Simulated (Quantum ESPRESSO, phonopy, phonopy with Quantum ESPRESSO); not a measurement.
### RbCl (Fm-3m): a volume series of phonon spectra

It takes space group Fm-3m (No. 225, cubic). The conventional cell has a = 6.374 Å, b = 6.374 Å, c = 6.374 Å, α = 90.00°, β = 90.00°, γ = 90.00°. Nearest to Rb lie 6 Cl at 3.19 Å. Nearest to Cl lie 6 Rb at 3.19 Å. Farther neighbours and most contacts between anions are not listed.

```yaml
method: DFT LDA, scalar-relativistic, plane waves, GBRV ultrasoft pseudopotentials
program: Quantum ESPRESSO 7.5, phonopy with Quantum ESPRESSO 4.10.0 / 7.5 and phonopy 4.10.0
settings_of_one_run: cutoff 40 Ry, 6×6×6 k-mesh, fixed occupations, 2×2×2 supercell, supercell k mesh 3×3×3, displacement 0.02 Å
notes: The database entry behind the starting cell differs from later determinations by our own check (about 0.5 % short). The supercell is 7.6 Å across at its narrowest and was not tested against a larger one: only its own wavevectors are exact, and acoustic branches between them, with the entropy at low temperature, can be off.
volume_expansion_coefficient_at_300_k: 105.8 1e-6/K
isothermal_bulk_modulus_at_300_k: 18.08 GPa
c_p_at_300_k: 25.70 J/mol-atom/K
grueneisen_parameter_at_300_k: 1.573
mean_mode_grueneisen_parameter_at_300_k: 1.48
```

Near room temperature RbCl expands by 106 × 10⁻⁶/K in volume by LDA, with C_P = 25.7 J/(mol K) per mole of atoms and B_T = 18.1 GPa. C_P at room temperature is 103 % of the classical 3R an atom.

Wall times in the study that this comes from, which may hold more runs than are used here (LDA, RbCl, cutoff 40 Ry), on shared hosts:

| program | run | atoms | k-mesh | supercell | hardware | runs | wall time |
| --- | --- | --- | --- | --- | --- | --- | --- |
| Quantum ESPRESSO's pw.x | SCF | 2 | 6×6×6 | – | 4 MPI ranks of Intel Xeon 6975P-C (Granite Rapids) | 7 | 2.8 to 3.4 s each |
| Quantum ESPRESSO's pw.x | cell relaxation | 2 | 6×6×6 | – | 4 MPI ranks of Intel Xeon 6975P-C (Granite Rapids) | 1 | 15 s |
| Quantum ESPRESSO's ph.x | phonons by linear response | 2 | 6×6×6 | – | 4 MPI ranks of Intel Xeon 6975P-C (Granite Rapids) | 6 | 31 to 32 s each |
| Quantum ESPRESSO's pw.x | SCF | 16 in the unit cell | 3×3×3 | 2×2×2 | 2 MPI ranks of Intel Xeon 6975P-C (Granite Rapids) | 7 | 100 s to 1.9 min each |

Each time is that of one step. Some steps read the files of earlier runs, which need not all be listed here.

[Logs are printed without paths, hosts, clocks, repeated set-up lines and the standing remarks that a program may print on its own settings, such as how far it seeks lower states.]

[Hosts, paths, dates, database ids (printed as entryN), source tags and the programs' standing remarks are cut or masked in the printed files.]

[A step with changed settings may run another functional than the one named; its input shows which.]
